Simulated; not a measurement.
**Li3BrO (Pm-3m): phonons and vibrational spectra**

The cell of Li3BrO (Pm-3m) is at rest. What are its phonons? After the zone centre comes a 4×4×4 q mesh on a 8×8×8 k mesh.

Program: an electronic-structure code. Level of theory: DFT PBEsol, scalar-relativistic, plane waves, PAW; PAW set soft_1. Results are calculated unless marked as measured.

## 1. Starting point

Symmetry: Pm-3m, No. 221, cubic system. Conventional cell: a = 3.936 Å, b = 3.936 Å, c = 3.936 Å, α = 90.00°, β = 90.00°, γ = 90.00°. Nearest to Li lie 2 O at 1.97 Å and 4 Br at 2.78 Å and 8 Li at 2.78 Å. Nearest to Br lie 12 Li at 2.78 Å. Nearest to O lie 6 Li at 1.97 Å. Farther neighbours and most contacts between anions are not listed.

## 2. Linear response at the zone centre

The cell comes from relaxations at this level that are not shown. The zone centre comes first: it holds the modes that light can see, as far as symmetry allows. The response to a homogeneous field gives the Born charges and the dielectric tensor, and its change with displacement the Raman tensors.

File input.yaml:

```yaml
crystal:
  lattice:
    - [3.9361081291, 0.0, 0.0]
    - [0.0, 3.9361081291, 0.0]
    - [0.0, 0.0, 3.9361081291]
  atoms:
    - { symbol: Li, position: [0.5, 0.0, 0.0] }
    - { symbol: Li, position: [0.0, 0.5, 0.0] }
    - { symbol: Li, position: [0.0, 0.0, 0.5] }
    - { symbol: Br, position: [0.5, 0.5, 0.5] }
    - { symbol: O, position: [0.0, 0.0, 0.0] }
kpoints:
  mp_grid: { grid: [8, 8, 8] }
hamiltonian:
  xc: pbesol
  pseudopotentials: { kind: paw, paw: { folder: soft_1 }, xc_functional: pbe }
scf:
  occupations: { method: fixed }
output:
  eigenvalues: true
phonons:
  method: dfpt
  dielectric: true
  rigid_motions: translations
  raman: true
```

On the command line:

```
$ dft run input.yaml --threads 4 --pin off --max-ram 10240MiB --backend cpu --events-out ev --progress --plain --runs-dir out
```

Numbers of over 12 decimals in the logs are rounded to 6 here.

The log of the run:

```text
Engine: dft, aarch64-unknown-linux-gnu
Pseudopotentials: kind: paw
Pseudopotential: Li, paw, valence charge 3, recommended cutoff 420 eV (normal), soft_1/Li.paw
Pseudopotential: Br, paw, valence charge 7, recommended cutoff 420 eV (normal), soft_1/Br.paw
Pseudopotential: O, paw, valence charge 6, recommended cutoff 420 eV (normal), soft_1/O.paw
Functional definition: PBEsol
  exchange = pbesol_x
  correlation = pbesol_c
Crystal: 5 atoms, lattice volume = 60.982 Å³
Basis set: ecut = 420 eV, 1213 PW (Γ), exchange–correlation on 54×54×54 points (8 copies of the dense FFT grid, shifted against one another)
Bands: 16, of which v1, the nominal top of the filled ones, is band 11 counted from 1 (10 counted from 0)
Symmetry: 48 space group operations
k-points: 170 of 512 (irreducible under 2 space group operations, time reversal used)
Non-local potential: Li, projectors of the file, l = 0: 3, l = 1: 2, l = 2: 1
Non-local potential: Br, projectors of the file, l = 0: 2, l = 1: 2, l = 2: 2
Non-local potential: O, projectors of the file, l = 0: 2, l = 1: 2, l = 2: 1
PAW form: soft (Blöchl's): semilocal exchange-correlation on the pseudo side does not see the compensation charge
PAW frozen core: Br, regenerated for the run's functional, and the local potential with it (the file was generated under x = pbe(κ = 0.804, μ = 0.219515), c = pbe(β = 0.066725))
PAW frozen core: O, regenerated for the run's functional, and the local potential with it (the file was generated under x = pbe(κ = 0.804, μ = 0.219515), c = pbe(β = 0.066725))
PAW one-centre angular grid: Li, 110 points (default); XC on 64 Gauss nodes
PAW one-centre angular grid: Br, 110 points (default); XC on 64 Gauss nodes
PAW one-centre angular grid: O, 110 points (default); XC on 64 Gauss nodes
Initial density: superposition of atomic densities (chi_scale 0.1, normalization cell, long waves kept (reshape's long-wave potential 0.00 eV rms))
Initial wavefunctions: pseudopotential atomic-orbital guess
Functional: x = pbesol(κ = 0.804, μ = 0.123457), c = pbesol(β = 0.046)
SCF iter   1: F=—  HF=-3913.529267 eV  |F-HF|=—  |Δ(HF+E_count)|=         —  Δρ=5.46e-2  dr2=3.66e0  ethr=3.10e-3  ⟨swp⟩=4.0  Hψ=11347  notcnv=0  defer=425
preconditioner: auto → Resta (q_TF=auto, 2.302 Å⁻¹)  ε∞=3.2  [insulator: Δε(μ)=4.750 eV  Ē_g=12.912 eV  n_scr=18 (ndim 8)  ℏωp=19.0 eV  f_vac=0.000  ε∞_Penn≈3.2]
SCF iter   2: F=—  HF=-3912.613775 eV  |F-HF|=—  |Δ(HF+E_count)|=   9.15e-1  Δρ=3.50e-2  dr2=6.56e-1  ethr=3.10e-3  ⟨swp⟩=2.4  Hψ=6167  notcnv=0  defer=237
SCF iter   3: F=—  HF=-3912.451388 eV  |F-HF|=—  |Δ(HF+E_count)|=   1.62e-1  Δρ=1.37e-2  dr2=2.19e-1  ethr=2.98e-3  ⟨swp⟩=2.4  Hψ=5016  notcnv=0  defer=483
SCF iter   4: F=—  HF=-3912.389766 eV  |F-HF|=—  |Δ(HF+E_count)|=   6.16e-2  Δρ=4.91e-3  dr2=1.29e-2  ethr=9.97e-4  ⟨swp⟩=2.0  Hψ=3521  notcnv=0  defer=497
SCF iter   5: F=—  HF=-3912.389269 eV  |F-HF|=—  |Δ(HF+E_count)|=   4.97e-4  Δρ=9.26e-4  dr2=3.32e-4  ethr=5.85e-5  ⟨swp⟩=3.0  Hψ=5795  notcnv=0  defer=497
SCF iter   6: F=—  HF=-3912.389532 eV  |F-HF|=—  |Δ(HF+E_count)|=   2.64e-4  Δρ=1.79e-4  dr2=1.97e-5  ethr=1.51e-6  ⟨swp⟩=2.0  Hψ=3951  notcnv=0  defer=501
SCF iter   7: F=—  HF=-3912.389532 eV  |F-HF|=—  |Δ(HF+E_count)|=   9.74e-7  Δρ=1.60e-5  dr2=1.21e-7  ethr=8.94e-8  ⟨swp⟩=2.1  Hψ=3820  notcnv=0  defer=179
SCF iter   8: F=—  HF=-3912.389531 eV  |F-HF|=—  |Δ(HF+E_count)|=   7.04e-7  Δρ=1.39e-6  dr2=8.51e-10  ethr=5.48e-10  ⟨swp⟩=2.0  Hψ=3697  notcnv=0  defer=170
SCF iter   9: F=-3912.389531 eV  HF=-3912.389531 eV  |F-HF|=6.23e-11  |Δ(HF+E_count)|=   1.10e-9  Δρ=3.65e-7  dr2=8.04e-11  ethr=1.00e-12  ⟨swp⟩=11.9  Hψ=17054  notcnv=0
SCF 1 converged in 9 iterations: F = -3912.389531 eV  dr2 = 8.04e-11
  greatest PAW one-centre occupation: 1.000 electrons in one spin orbital (limit 2), on the Li atom at site 2 (counted from 0), in its partial waves of l = 0
DFPT response loops at Γ: preconditioner auto → none (the input reference at scf.mixing.eps_inf says where Resta's filter doesn't serve); β = 0.50; Broyden in place of MSR1
── the response to a field inside a basis, on 10×10×10 k-points: an SCF that follows is theirs, and a resumed run solves both again ──
Bands: 12, of which v1, the nominal top of the filled ones, is band 11 counted from 1 (10 counted from 0)
k-points: 35 of 1000
Initial density: handed on by an earlier stage of this run
Initial wavefunctions: pseudopotential atomic-orbital guess (no wavefunctions were taken with the density)
Eigensolver: Dense (35 Hₖ)
SCF iter   1: F=—  HF=-3912.387998 eV  |F-HF|=—  |Δ(HF+E_count)|=         —  Δρ=2.19e-4  dr2=5.64e-6  ethr=1.00e-1
preconditioner: auto → Resta (q_TF=auto, 2.302 Å⁻¹)  ε∞=4.1  [insulator: Δε(μ)=4.529 eV  Ē_g=10.816 eV  n_scr=18 (ndim 8)  ℏωp=19.0 eV  f_vac=0.000  ε∞_Penn≈4.1]
SCF iter   2: F=—  HF=-3912.387999 eV  |F-HF|=—  |Δ(HF+E_count)|=   8.95e-7  Δρ=9.23e-5  dr2=1.99e-6  ethr=2.56e-8
SCF iter   3: F=—  HF=-3912.387999 eV  |F-HF|=—  |Δ(HF+E_count)|=   3.24e-7  Δρ=4.83e-5  dr2=2.41e-7  ethr=9.06e-9
SCF iter   4: F=—  HF=-3912.387999 eV  |F-HF|=—  |Δ(HF+E_count)|=   1.47e-7  Δρ=1.37e-6  dr2=5.50e-10  ethr=1.10e-9
SCF iter   5: F=-3912.387999 eV  HF=-3912.387999 eV  |F-HF|=2.32e-11  |Δ(HF+E_count)|=   1.15e-9  Δρ=2.07e-7  dr2=1.54e-11  ethr=2.50e-12
SCF 1 converged in 5 iterations: F = -3912.387999 eV  dr2 = 1.54e-11
DFPT response loops at Γ: mixed as the last ones told, above
DFPT response loops at Γ: mixed as the last ones told, above
SCF converged after 9 iterations
Free energy (F): -3912.389531 eV
Harris-Foulkes:  -3912.389531 eV  (|F-HF|=6.23e-11)
Internal energy: -3912.389531 eV  (E = F + TS)
E sigma→0 (E₀):  -3912.389531 eV
Fermi energy:    3.843376 eV
--- Per-component energies (eV) ---
  E_band       = -256.164535
  E_kinetic    = 352.871833
  E_local      = -896.230578  (includes V_loc(G=0)·N_el)
  E_nonlocal   = 46.481549
  E_hartree    = 288.461656
  E_xc         = -295.237512
  E_vxc        = -238.318219  (∫ρ·V_xc dr)
  E_paw        = -2493.630657  (= ΣΔE_a)
  E_vpaw       = -97.893778  (= ΣTr[D̂ρ^β])
  E_aug_tail   = 0.001571  (compensation charges beyond the density's cutoff)
  E_ewald      = -915.234952
  E_core_change = 0.127559  (= ΣΔE_core)
  E_smearing   = -0.000000  (= −TS)
  E_closure    = 0.000000  (closes the sum)
  Σ components = -3912.389531   (vs F -3912.389531, Δ=0.00e0)
--- Band table (eV; the first three rows and the last of 170) ---
  k-point 0: bands = [... 7 lower, 0.8212, 3.4263, 3.4263, 3.4263, 8.3767, 9.9302, 9.9302, 15.4563, ... 1 higher]
  k-point 1: bands = [... 7 lower, 0.9048, 3.2493, 3.3465, 3.3465, 8.6716, 9.8517, 10.3877, 14.0171, ... 1 higher]
  k-point 2: bands = [... 7 lower, 1.1403, 2.9550, 3.1152, 3.1152, 9.2224, 9.6746, 11.7209, 12.9142, ... 1 higher]
  k-point 169: bands = [... 7 lower, 0.0651, 2.9081, 2.9081, 2.9081, 11.8942, 11.8942, 11.8942, 13.2374, ... 1 higher]
--- Phonons (Γ-DFPT): 4 representative perturbations + reference, on 170 of 512 k-points (Σ response iterations 13) ---
  k mesh reduced under 2 symmetry operations, with k and −k counted as one. Each operation leaves every solved perturbation unchanged. A smaller set is not considered because the run solves the response to a homogeneous field
  ASR residual: 2.497e-4 → 0.000e0 eV/Å²; symmetrization residual: 7.952e-7 eV/Å²
  ASR residual per site (eV/Å²): 1.40e-4 1.40e-4 1.40e-4 5.32e-5 2.50e-4
  Γ frequencies (cm⁻¹): 0.00 0.00 0.00 163.66 163.66 163.66 259.89 259.89 259.89 360.91 360.91 360.91 469.87 469.87 469.87
  ε∞ (high-frequency dielectric tensor):
        3.695963     0.000000     0.000000
        0.000000     3.695963     0.000000
        0.000000     0.000000     3.695963
  ε⁰ (static dielectric tensor: ions relaxed, cell fixed):
       11.734948     0.000000    -0.000000
        0.000000    11.734948     0.000000
       -0.000000     0.000000    11.734948
  ε⁰ − ε∞ (ionic part):
        8.038984     0.000000    -0.000000
        0.000000     8.038984     0.000000
       -0.000000     0.000000     8.038984
  softest optical mode at Γ: 163.66 cm⁻¹; the repairs (sum rule, projections) moved no ω² at Γ by more than (2.44 cm⁻¹)²
  Born effective charges Z* (e; rows j = field, columns β = displacement):
    site 0:
         0.97970    0.00000    0.00000
         0.00000    1.20518   -0.00000
         0.00000    0.00000    1.20518
    site 1:
         1.20518   -0.00000    0.00000
        -0.00000    0.97970    0.00000
         0.00000    0.00000    1.20518
    site 2:
         1.20518    0.00000    0.00000
         0.00000    1.20518   -0.00000
         0.00000    0.00000    0.97970
    site 3:
        -1.21170    0.00000    0.00000
        -0.00000   -1.21170    0.00000
         0.00000    0.00000   -1.21170
    site 4:
        -2.17835   -0.00000    0.00000
        -0.00000   -2.17835    0.00000
         0.00000    0.00000   -2.17835
  Z* charge neutrality: 5.073e-4 e pre-enforcement
  solved inside a basis spanned on kpoints, on 10×10×10 k-points: ε∞ is read to err by 8.7e-3, Z* by 8.0e-3 e (field_mesh: kpoints solves on kpoints); Z* is corrected for what the basis lacks
  Raman tensors (in the event stream and the table raman_tensors.tsv): an entry may err by 4.4e-4 Å², one of the second-order susceptibility by 1.7e-19 pm/V (basis, points and sum rule); their sum over the sites missed zero by 9.097e-21 Å² ahead of its enforcement
  optical modes at Γ without the LO–TO term, one row a degenerate level:
      ω (cm⁻¹)  modes    IR ((D/Å)²/amu)  static Raman (Å⁴/amu)  depolarisation
        163.66      3             8.7134                 0.0000               —
        259.89      3             0.0000                 0.0000               —
        360.91      3            41.4287                 0.0000               —
        469.87      3            10.2004                 0.0000               —
  optical modes at Γ + LO–TO along q̂ = [1.0000, 0.0000, 0.0000]:
      ω (cm⁻¹)  modes    IR ((D/Å)²/amu)  static Raman (Å⁴/amu)  depolarisation
        163.66      2             5.8089                 0.0000               —
        193.46      1             0.4082                 0.0000               —
        259.89      3             0.0000                 0.0000               —
        360.91      2            27.6191                 0.0000               —
        440.64      1             1.3478                 0.0000               —
        469.87      2             6.8003                 0.0000               —
        580.15      1            18.3582                 0.0000               —
  optical modes at Γ + LO–TO along q̂ = [0.0000, 1.0000, 0.0000]:
      ω (cm⁻¹)  modes    IR ((D/Å)²/amu)  static Raman (Å⁴/amu)  depolarisation
        163.66      2             5.8089                 0.0000               —
        193.46      1             0.4082                 0.0000               —
        259.89      3             0.0000                 0.0000               —
        360.91      2            27.6191                 0.0000               —
        440.64      1             1.3478                 0.0000               —
        469.87      2             6.8003                 0.0000               —
        580.15      1            18.3582                 0.0000               —
  optical modes at Γ + LO–TO along q̂ = [0.0000, 0.0000, 1.0000]:
      ω (cm⁻¹)  modes    IR ((D/Å)²/amu)  static Raman (Å⁴/amu)  depolarisation
        163.66      2             5.8089                 0.0000               —
        193.46      1             0.4082                 0.0000               —
        259.89      3             0.0000                 0.0000               —
        360.91      2            27.6191                 0.0000               —
        440.64      1             1.3478                 0.0000               —
        469.87      2             6.8003                 0.0000               —
        580.15      1            18.3582                 0.0000               —
```

The job ended after 72 s (4 threads of Arm Neoverse V1, shared host; peak memory 1.1 GiB; 4.6 min of CPU time).

This step gave:

| Item | Value |
| --- | --- |
| gap on the k-mesh | 4.317 eV |
| volume per atom | 12.20 Å³ |
| sum-rule residual before enforcement | 2.50e-4 eV/Å² |
| miss of the charge sum rule | 5.07e-4 e |
| estimated error of the dielectric tensor | 0.008729 |
| estimated error of the Born charges | 0.008037 e |
| point group | m-3m |
| highest optical mode at the zone centre (no LO-TO term) | 469.9 cm⁻¹ |
| lowest optical zone-centre mode | 163.7 cm⁻¹ |
| mean high-frequency dielectric constant | 3.696 |
| largest Born charge (third of the trace) | -2.178 e |
| mean static dielectric constant | 11.73 |
| top of the zone-centre spectrum with the field | 580.1 cm⁻¹ |

Without the LO-TO term. Patterns of degenerate modes are one choice out of their space. The modes at Γ (shares of kinetic energy by element, %):

| mode | frequency (cm⁻¹) | symmetry | Li % | Br % | O % |
| --- | --- | --- | --- | --- | --- |
| 1 | 0.0 | acoustic | 18 | 68 | 14 |
| 2 | 0.0 | acoustic | 18 | 68 | 14 |
| 3 | 0.0 | acoustic | 18 | 68 | 14 |
| 4 | 163.7 | T1u | 49 | 31 | 20 |
| 5 | 163.7 | T1u | 49 | 31 | 20 |
| 6 | 163.7 | T1u | 49 | 31 | 20 |
| 7 | 259.9 | T2u | 100 | 0 | 0 |
| 8 | 259.9 | T2u | 100 | 0 | 0 |
| 9 | 259.9 | T2u | 100 | 0 | 0 |
| 10 | 360.9 | T1u | 50 | 0 | 50 |
| 11 | 360.9 | T1u | 50 | 0 | 50 |
| 12 | 360.9 | T1u | 50 | 0 | 50 |
| 13 | 469.9 | T1u | 83 | 0 | 17 |
| 14 | 469.9 | T1u | 83 | 0 | 17 |
| 15 | 469.9 | T1u | 83 | 0 | 17 |

Displacements in mode 4 (163.7 cm⁻¹), the largest set to 1:
```
Li1  0.01  0.06 -1.00
Li2  0.01  0.06 -1.00
Li3  0.01  0.06 -0.96
Br4 -0.01 -0.03  0.40
O5   0.01  0.05 -0.71
```

Displacements in mode 9 (259.9 cm⁻¹), the largest set to 1:
```
Li1  0.00  1.00  0.31
Li2  0.36  0.00 -0.31
Li3 -0.36 -1.00  0.00
Br4  0.00  0.00  0.00
O5   0.00  0.00  0.00
```

Optical modes at the zone centre, without and with the macroscopic field of the longitudinal modes; each column is sorted by frequency, so a row need not hold one and the same mode. Modes with and without the field, by row:

```
rank among optical modes  no field (cm⁻¹)  q along (1, 0, 0) (cm⁻¹)
                       1            163.7                     163.7
                       2            163.7                     163.7
                       3            163.7                     193.5
                       4            259.9                     259.9
                       5            259.9                     259.9
                       6            259.9                     259.9
                       7            360.9                     360.9
                       8            360.9                     360.9
                       9            360.9                     440.6
                      10            469.9                     469.9
                      11            469.9                     469.9
                      12            469.9                     580.1
```

Born charge (rows field, columns displacement) (e), principal values of the symmetric part by kind of site:

| atom | atoms with these values | low | middle | high | mean |
| --- | --- | --- | --- | --- | --- |
| Li1 | 3 | 0.98 | 1.21 | 1.21 | 1.13 |
| Br4 | 1 | -1.21 | -1.21 | -1.21 | -1.21 |
| O5 | 1 | -2.18 | -2.18 | -2.18 | -2.18 |

In full for O5:

```
-2.18  0.00  0.00
 0.00 -2.18  0.00
 0.00  0.00 -2.18
```

High-frequency dielectric tensor:

```
3.70 0.00 0.00
0.00 3.70 0.00
0.00 0.00 3.70
```

Static dielectric tensor (ions relaxed, fixed cell):

```
11.73  0.00  0.00
 0.00 11.73  0.00
 0.00  0.00 11.73
```

Transverse modes. Infrared lines, with heights relative to the strongest:

```csv
position (cm⁻¹),label,relative intensity
164,T1u,21
260,T2u,0.0
361,T1u,100
470,T1u,25
```

Before it was imposed, the acoustic sum rule was missed by 2.5e-4 eV/Å² and the charge sum rule by 5.1e-4 e. Small misses are needed for a sound result but don't prove that mesh and cutoff are converged. The lowest optical mode is real, 164 cm⁻¹.

(Continued in part 2 of 2.)

[Logs are printed without paths, hosts, clocks, repeated set-up lines and the standing remarks that a program may print on its own settings, such as how far it seeks lower states.]

[Hosts, paths, dates, database ids (printed as entryN), source tags and the programs' standing remarks are cut or masked in the printed files.]
